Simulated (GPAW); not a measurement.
**Anisotropy of KMnF3**

Wanted: anisotropy for KMnF3, with the cost of each step.

Calculated with GPAW 26.7.0; revPBE with U = 2.4 eV on Mn d; plane waves with GPAW's PAW setups, scalar-relativistic.

**1. The starting structure**

Symmetry: Pm-3m, No. 221, cubic system. Conventional cell: a = 4.189 Å, b = 4.189 Å, c = 4.189 Å, α = 90.00°, β = 90.00°, γ = 90.00°. Nearest to K lie 12 F at 2.96 Å. Nearest to Mn lie 6 F at 2.09 Å. Nearest to F lie 2 Mn at 2.09 Å and 4 K at 2.96 Å. Farther neighbours and most contacts between anions are not listed.

**2. Self-consistent state**

All later steps read the density of this run. A Hubbard U of customary size acts on the open shell; it was not fitted to this crystal.

Input file order1.py:

```python
import json
import numpy as np
from ase import Atoms
from ase.parallel import paropen, parprint
from gpaw import GPAW

atoms = Atoms(['K', 'Mn', 'F', 'F', 'F'],
    cell=[[4.1893, 0.0, 0.0],
         [0.0, 4.1893, 0.0],
         [0.0, 0.0, 4.1893]],
    scaled_positions=[[0.5, 0.5, 0.5],
         [0.0, 0.0, 0.0],
         [0.5, 0.0, 0.0],
         [0.0, 0.5, 0.0],
         [0.0, 0.0, 0.5]],
    pbc=True,
    magmoms=[0.0, 4.5, 0.0, 0.0, 0.0])
atoms.calc = GPAW(mode={'name': 'pw', 'ecut': 700},
    xc='revPBE',
    kpts={'size': (6, 6, 6), 'gamma': True},
    occupations={'name': 'fermi-dirac', 'width': 0.02},
    convergence={'density': 1e-05, 'energy': 1e-05},
    maxiter=200,
    setups={'Mn': ':d,2.4'},
    symmetry={'tolerance': 1e-4},
    txt='order1.txt')
e = atoms.get_potential_energy(force_consistent=True)
res = {'free_energy': e, 'energy_sigma0': atoms.get_potential_energy(), 'fermi_energy': atoms.calc.get_fermi_level()}
res['moments'] = atoms.get_magnetic_moments().tolist()
res['total'] = atoms.get_magnetic_moment()
parprint('site moments (muB):', np.round(res['moments'], 3))
parprint(f"total moment: {res['total']:.3f} muB")
parprint(f'free energy: {e:.6f} eV')
atoms.calc.write('order1.gpw')
with paropen('results.json', 'w') as f:
    json.dump(res, f)
```

Command:

```console
> OMP_NUM_THREADS=1 mpirun -n 2 gpaw python order1.py > order1.log
```

Numbers of over 12 decimals in the logs are rounded to 6 here.

Output:

```text
site moments (muB): [0.    4.554 0.049 0.049 0.049]
total moment: 5.000 muB
free energy: -27.623981 eV

--- order1.txt ---
Input parameters:
  mode=PW(ecut=700),
  convergence={'density': 1e-05, 'energy': 1e-05},
  kpts=MonkhorstPack(size=(6, 6, 6), gamma=True),
  maxiter=200,
  occupations=Occupations(name='fermi-dirac', width=0.02),
  setups={'Mn': ':d,2.4'},
  symmetry=Symmetry(tolerance=0.0001),
  xc=XC(name='revPBE')

Diagonalizing LCAO Hamiltonian
Converting LCAO to pw mode
    .---------.
   /|         |
  / |         |
 *  |         |
 |  |  K      |
 |  .---------.
 F /         /
 |/         /
 Mn---F----*

Atoms  # Å, Bohr magnetons
|   | symbol |        x |        y |        z |    initial magnetic moments |
|---|--------|----------|----------|----------|-----------------------------|
| 0 |      K | 2.094650 | 2.094650 | 2.094650 | ( 0.0000,  0.0000,  0.0000) |
| 1 |     Mn | 0.000000 | 0.000000 | 0.000000 | ( 0.0000,  0.0000,  4.5000) |
| 2 |      F | 2.094650 | 0.000000 | 0.000000 | ( 0.0000,  0.0000,  0.0000) |
| 3 |      F | 0.000000 | 2.094650 | 0.000000 | ( 0.0000,  0.0000,  0.0000) |
| 4 |      F | 0.000000 | 0.000000 | 2.094650 | ( 0.0000,  0.0000,  0.0000) |

Unit cell  # Å
| periodic |        x |        y |        z |  lengths |    angles |
|----------|----------|----------|----------|----------|-----------|
|      yes | 4.189300 | 0.000000 | 0.000000 | 4.189300 | 90.000000 |
|      yes | 0.000000 | 4.189300 | 0.000000 | 4.189300 | 90.000000 |
|      yes | 0.000000 | 0.000000 | 4.189300 | 4.189300 | 90.000000 |

Number of symmetries: 48

BZ-sampling:
  Number of BZ points: 216
  Number of IBZ points: 20

  Monkhorst-Pack size: [6, 6, 6]
  Monkhorst-Pack shift: [0.083333, 0.083333, 0.083333]

Plane wave coefficients: 3136
Cutoff: 700.0 eV

Spin-components: 2 (collinear spins)
Bands:           30
Projectors:      26
Spin-degeneracy: 1
Datatype:        complex128

Parallelization:
  kpt:    2
  domain: 1
  band:   1

Density:
  Valence electrons: 45.0
  Components: 2
  Grid points: [27 27 27]
  Charge: 0.0  # |e|

Potential:
  Grid points: [27 27 27]

[... setups left out ...]
Reference energy: -56050.728071  # eV

eigensolver:
  PPCG
  Converge bands: occupied
  niter=2

density mixing:
  MSR1-Mixer
  Pratt-step length: 0.05
  Maximum mixing coefficient: 0.75
  Old densities: 10
  SVD Regularization: 0.005
  Good broyden scale: 1.0
  Trust region scale: 1.0
  Backstep threshold: 4.0
  History deletion threshold: 6.0
  Fourier metric: weight=20.0, sigma=0.015

occupation numbers:
  Fermi-Dirac:
    width: 0.0200  # eV

poisson solver:
  ecut: 5600.0  # eV

xc functional:
  name: revPBE with 2 nearest neighbor stencil

convergence criteria:
- Maximum integral of absolute [dens]ity change: 1e-05 electrons / valence electron
- Maximum [total energy] change in last 3 cyles: 1e-05 eV / valence electron
- Maximum integral of absolute [eigenst]ate change: 4e-08 eV^2 / valence electron
maximum number of iterations: 200

SCF iterations
|iter     |      energy | eigst |  dens |  magmom |
|---------|-------------|-------|-------|---------|
|iter:   1|       0s |  -28.686033 | -0.06 |       |  +4.5131|
|iter:   2|       7s |  -28.376825 | -1.86 | -1.07 |  +4.5374|
|iter:   3|      13s |  -27.545827 | -0.64 | -1.11 |  +4.8089|
|iter:   4|      19s |  -27.604402 | -2.66 | -1.61 |  +4.9175|
|iter:   5|      25s |  -27.623181 | -2.91 | -1.96 |  +4.9942|
|iter:   6|      32s |  -27.623891 | -4.44 | -2.71 |  +5.0014|
|iter:   7|      38s |  -27.623962 | -5.08 | -3.18 |  +5.0003|
|iter:   8|      44s |  -27.623980c| -6.02 | -3.60 |  +5.0002|
|iter:   9|      51s |  -27.623981c| -7.30 | -4.35 |  +5.0001|
|iter:  10|      57s |  -27.623981c| -7.93c| -4.76 |  +5.0000|
|iter:  11|      60s |  -27.623981c| -8.73c| -5.56c|  +5.0000|

Converged in 11 steps
Energy contributions relative to reference atoms: (reference = -56050.728071)

Energy contributions:
  Kinetic:          50.198016
  Coulomb:         -42.989285
  Zero:             -0.163192
  External:          0.000000
  Xc:              -34.669521
  Entropy:          -0.000000
  Spinorbit:         0.000000
  ----------------------------
  Free energy:     -27.623981
  Extrapolated:    -27.623981

dipole moment: (-34.050953, -34.050953, -34.050953)  # |e|*Ang

Total magnetic moment: (0.000000, 0.000000, 4.999992)

Local magnetic moments
|        x |        y |        z |
|----------|----------|----------|
| 0.000000 | 0.000000 | 0.000403 |  # K    0
| 0.000000 | 0.000000 | 4.553660 |  # Mn   1
| 0.000000 | 0.000000 | 0.049223 |  # F    2
| 0.000000 | 0.000000 | 0.049223 |  # F    3
| 0.000000 | 0.000000 | 0.049223 |  # F    4

Fermi level: 4.579
Eigenvalues  # (at kpt = [0.000, 0.000, 0.000])
| band index |      eig [eV] | occ [0-1] |      eig [eV] | occ [0-1] |
|------------|---------------|-----------|---------------|-----------|
|          0 |       -76.364 |     1.000 |       -71.192 |     1.000 |
|        ... |               |           |               |           |
|         15 |        -0.428 |     1.000 |        -0.336 |     1.000 |
|         16 |        -0.428 |     1.000 |        -0.336 |     1.000 |
|         17 |        -0.261 |     1.000 |        -0.165 |     1.000 |
|         18 |        -0.261 |     1.000 |        -0.165 |     1.000 |
|         19 |        -0.261 |     1.000 |        -0.165 |     1.000 |
|         20 |         1.139 |     1.000 |         7.049 |     0.000 |
|         21 |         1.139 |     1.000 |         7.893 |     0.000 |
|         22 |         1.139 |     1.000 |         7.893 |     0.000 |
|         23 |         1.659 |     1.000 |         7.893 |     0.000 |
|         24 |         1.659 |     1.000 |         8.678 |     0.000 |
|         25 |         6.388 |     0.000 |         8.678 |     0.000 |
|         26 |        12.740 |     0.000 |        10.308 |     0.000 |
|         27 |        15.463 |     0.000 |        10.308 |     0.000 |
|         28 |        15.463 |     0.000 |        12.599 |     0.000 |
|         29 |        15.463 |     0.000 |        14.397 |     0.000 |

Gap: 2.225 eV
Transition (v -> c):
  (s=0, k=19, n=24, [0.50, 0.50, 0.50]) -> (s=0, k=0, n=25, [0.00, 0.00, 0.00])
Direct/indirect transitions are different
Direct gap: 4.274 eV
Transition at: (s=0->1, k=16, n=24, [0.50, 0.50, 0.00])
```

The job ended after 73 s (2 MPI ranks of Arm Neoverse N1, shared host; peak memory 0.49 GiB; 2.4 min of CPU time).

Spin moment in the augmentation sphere by atom:

| atom | spin moment in the augmentation sphere (μB) |
| --- | --- |
| K1 | 0.00 |
| Mn2 | 4.55 |
| F3 | 0.05 |
| F4 | 0.05 |
| F5 | 0.05 |

This step gave:

* magnetization: 5.000 μB
* final state: ferromagnetic

After 11 cycles the largest moment stands at 4.55 μB.

**3. States for the response**

The steps that follow sum over empty states, which the ground-state run does not converge; 50 states a spin are converged here at the frozen density and written with their wave functions.

It starts from the saved density of the lowest of the states tried.

Input file nscf.py:

```python
from gpaw import GPAW

calc = GPAW('order1.gpw').fixed_density(
    kpts={'size': (8, 8, 8), 'gamma': True},
    nbands=54,
    convergence={'bands': 50, 'eigenstates': 1e-9},
    eigensolver='ppcg',
    parallel={'domain': 1},
    txt='nscf.txt')
calc.write('nscf.gpw', mode='all')
```

Command:

```console
> OMP_NUM_THREADS=1 mpirun -n 2 gpaw python nscf.py > nscf.log
```

Output:

```text
Input parameters:
  mode=PW(ecut=700),
  convergence={'bands': 50, 'eigenstates': 1e-09},
  eigensolver=PPCG(niter=2, min_niter=1, max_buffer_mem=209715200, blocksize=None, rr_modulo=5, include_cg=True, promote_inner_dtype=False, tolerances=None),
  gpts=array([27, 27, 27]),
  kpts=MonkhorstPack(size=(8, 8, 8), gamma=True),
  maxiter=200,
  nbands=54,
  occupations=Occupations(name='fermi-dirac', width=0.02),
  parallel={'domain': 1},
  setups={'Mn': ':d,2.4'},
  symmetry=Symmetry(tolerance=0.0001),
  xc=XC(name='revPBE')
```

Run time: 6.3 min. Hardware: 2 MPI ranks; peak memory 0.68 GiB; 13 min of CPU time.

**4. Magnetocrystalline anisotropy**

Spin–orbit coupling is added in the basis of the saved states for each direction of the moments. The change in the band energy is the anisotropy energy, with no new self-consistent run.

Input file anisotropy.py:

```python
import json
import numpy as np
from ase.parallel import paropen, parprint
from gpaw import GPAW
from gpaw.spinorbit import soc_eigenstates

calc = GPAW('nscf.gpw')
angles = [[0.0, 0.0], [54.7356, 45.0], [90.0, 45.0], [9.1226, 45.0], [18.2452, 45.0], [27.3678, 45.0], [36.4904, 45.0], [45.613, 45.0]]  # theta, phi in degrees
res = {'rows': []}
for scale in [1.0, 0.5, 2.0]:
    e0 = None
    for theta, phi in angles:
        soc = soc_eigenstates(calc, n2=50, scale=scale, theta=theta, phi=phi)
        e = soc.calculate_band_energy()
        e0 = e if e0 is None else e0
        orbital = soc.get_orbital_magnetic_moments()
        res['rows'].append([scale, theta, phi, 1000 * (e - e0), orbital.tolist()])
        parprint(f'scale {scale} theta {theta:6.1f} phi {phi:6.1f}  dE = {1000 * (e - e0):9.4f} meV  |L| =', np.round(np.linalg.norm(orbital, axis=1), 4))
with paropen('results.json', 'w') as f:
    json.dump(res, f)
```

Command:

```console
> OMP_NUM_THREADS=1 mpirun -n 2 gpaw python anisotropy.py > anisotropy.log
```

Output:

```text
scale 1.0 theta    0.0 phi    0.0  dE =    0.0000 meV  |L| = [0.     0.0007 0.0001 0.0001 0.0002]
scale 1.0 theta   54.7 phi   45.0  dE =    0.0000 meV  |L| = [0.     0.0007 0.0001 0.0001 0.0001]
scale 1.0 theta   90.0 phi   45.0  dE =   -0.0000 meV  |L| = [0.     0.0007 0.0001 0.0001 0.0001]
scale 1.0 theta    9.1 phi   45.0  dE =    0.0000 meV  |L| = [0.     0.0007 0.0001 0.0001 0.0002]
scale 1.0 theta   18.2 phi   45.0  dE =    0.0000 meV  |L| = [0.     0.0007 0.0001 0.0001 0.0002]
scale 1.0 theta   27.4 phi   45.0  dE =    0.0000 meV  |L| = [0.     0.0007 0.0001 0.0001 0.0002]
scale 1.0 theta   36.5 phi   45.0  dE =    0.0000 meV  |L| = [0.     0.0007 0.0001 0.0001 0.0001]
scale 1.0 theta   45.6 phi   45.0  dE =    0.0000 meV  |L| = [0.     0.0007 0.0001 0.0001 0.0001]
scale 0.5 theta    0.0 phi    0.0  dE =    0.0000 meV  |L| = [0.     0.0003 0.     0.     0.0001]
scale 0.5 theta   54.7 phi   45.0  dE =    0.0000 meV  |L| = [0.     0.0003 0.0001 0.0001 0.0001]
scale 0.5 theta   90.0 phi   45.0  dE =   -0.0000 meV  |L| = [0.     0.0003 0.0001 0.0001 0.    ]
scale 0.5 theta    9.1 phi   45.0  dE =    0.0000 meV  |L| = [0.     0.0003 0.     0.     0.0001]
scale 0.5 theta   18.2 phi   45.0  dE =    0.0000 meV  |L| = [0.     0.0003 0.     0.     0.0001]
scale 0.5 theta   27.4 phi   45.0  dE =    0.0000 meV  |L| = [0.     0.0003 0.     0.     0.0001]
scale 0.5 theta   36.5 phi   45.0  dE =    0.0000 meV  |L| = [0.     0.0003 0.0001 0.0001 0.0001]
scale 0.5 theta   45.6 phi   45.0  dE =    0.0000 meV  |L| = [0.     0.0003 0.0001 0.0001 0.0001]
scale 2.0 theta    0.0 phi    0.0  dE =    0.0000 meV  |L| = [0.     0.0018 0.0002 0.0002 0.0003]
scale 2.0 theta   54.7 phi   45.0  dE =    0.0001 meV  |L| = [0.     0.0018 0.0002 0.0002 0.0002]
scale 2.0 theta   90.0 phi   45.0  dE =    0.0000 meV  |L| = [0.     0.0018 0.0003 0.0003 0.0002]
scale 2.0 theta    9.1 phi   45.0  dE =    0.0000 meV  |L| = [0.     0.0018 0.0002 0.0002 0.0003]
scale 2.0 theta   18.2 phi   45.0  dE =    0.0000 meV  |L| = [0.     0.0018 0.0002 0.0002 0.0003]
scale 2.0 theta   27.4 phi   45.0  dE =    0.0000 meV  |L| = [0.     0.0018 0.0002 0.0002 0.0003]
scale 2.0 theta   36.5 phi   45.0  dE =    0.0000 meV  |L| = [0.     0.0018 0.0002 0.0002 0.0003]
scale 2.0 theta   45.6 phi   45.0  dE =    0.0001 meV  |L| = [0.     0.0018 0.0002 0.0002 0.0003]
```

It took 2.5 min on 2 MPI ranks; peak memory 0.95 GiB; 5 min of CPU time.

Directions, in the order of the table (indices of the conventional cell): [001]; [111]; [110]; 0.17 of the way from [001] to [111]; 0.33 of the way from [001] to [111]; 0.50 of the way from [001] to [111]; 0.67 of the way from [001] to [111]; 0.83 of the way from [001] to [111].

Theta from the Cartesian z axis, phi from x; spin up lies along the direction. Anisotropy, by row:

| spin-orbit scale | theta (degrees) | phi (degrees) | band energy less the first direction's (meV a cell) | orbital moment of atom 2 along the direction (μB) | sum of orbital moments along the direction (μB a cell) |
| --- | --- | --- | --- | --- | --- |
| 1 | 0 | 0 | 0 | 6.85e-4 | 0.001031 |
| 1 | 54.74 | 45 | 0 | 6.85e-4 | 0.001031 |
| 1 | 90 | 45 | 0 | 6.85e-4 | 0.001031 |
| 1 | 9.123 | 45 | 0 | 6.85e-4 | 0.001031 |
| 1 | 18.25 | 45 | 0 | 6.85e-4 | 0.001031 |
| 1 | 27.37 | 45 | 0 | 6.85e-4 | 0.001031 |
| 1 | 36.49 | 45 | 0 | 6.85e-4 | 0.001031 |
| 1 | 45.61 | 45 | 0 | 6.85e-4 | 0.001031 |
| 0.5 | 0 | 0 | 0 | 2.93e-4 | 4.67e-4 |
| 0.5 | 54.74 | 45 | 0 | 2.94e-4 | 4.67e-4 |
| 0.5 | 90 | 45 | 0 | 2.94e-4 | 4.67e-4 |
| 0.5 | 9.123 | 45 | 0 | 2.93e-4 | 4.67e-4 |
| 0.5 | 18.25 | 45 | 0 | 2.94e-4 | 4.67e-4 |
| 0.5 | 27.37 | 45 | 0 | 2.94e-4 | 4.67e-4 |
| 0.5 | 36.49 | 45 | 0 | 2.94e-4 | 4.67e-4 |
| 0.5 | 45.61 | 45 | 0 | 2.94e-4 | 4.67e-4 |
| 2 | 0 | 0 | 0 | 0.001765 | 0.00245 |
| 2 | 54.74 | 45 | 5.82e-5 | 0.001765 | 0.002448 |
| 2 | 90 | 45 | 0 | 0.001765 | 0.002449 |
| 2 | 9.123 | 45 | 0 | 0.001766 | 0.00245 |
| 2 | 18.25 | 45 | 0 | 0.001765 | 0.002449 |
| 2 | 27.37 | 45 | 0 | 0.001765 | 0.002449 |
| 2 | 36.49 | 45 | 0 | 0.001765 | 0.002449 |
| 2 | 45.61 | 45 | 5.60e-5 | 0.001765 | 0.002449 |

**5. Outcome**

| Quantity | Value |
| --- | --- |
| state | ferromagnetic |
| largest site moment | 4.55 μB |
| spread of the directions' energies | 0 meV a cell |

In words: About the ferromagnetic state the directions differ by 0 meV a cell. No opposed order was compared. So small a difference was not tested against the mesh, and no easy axis is named.

[Logs and program files are shortened in this print: banners, set-up blocks, solver, clock and traceback lines can be left out without a mark of their own.]

[Logs are printed without paths, hosts, clocks, repeated set-up lines and the standing remarks that a program may print on its own settings, such as how far it seeks lower states.]

[Hosts, paths, dates, database ids (printed as entryN), source tags and the programs' standing remarks are cut or masked in the printed files.]

[Where a cell is said to come from a database of computed structures, the database is the Materials Project.]
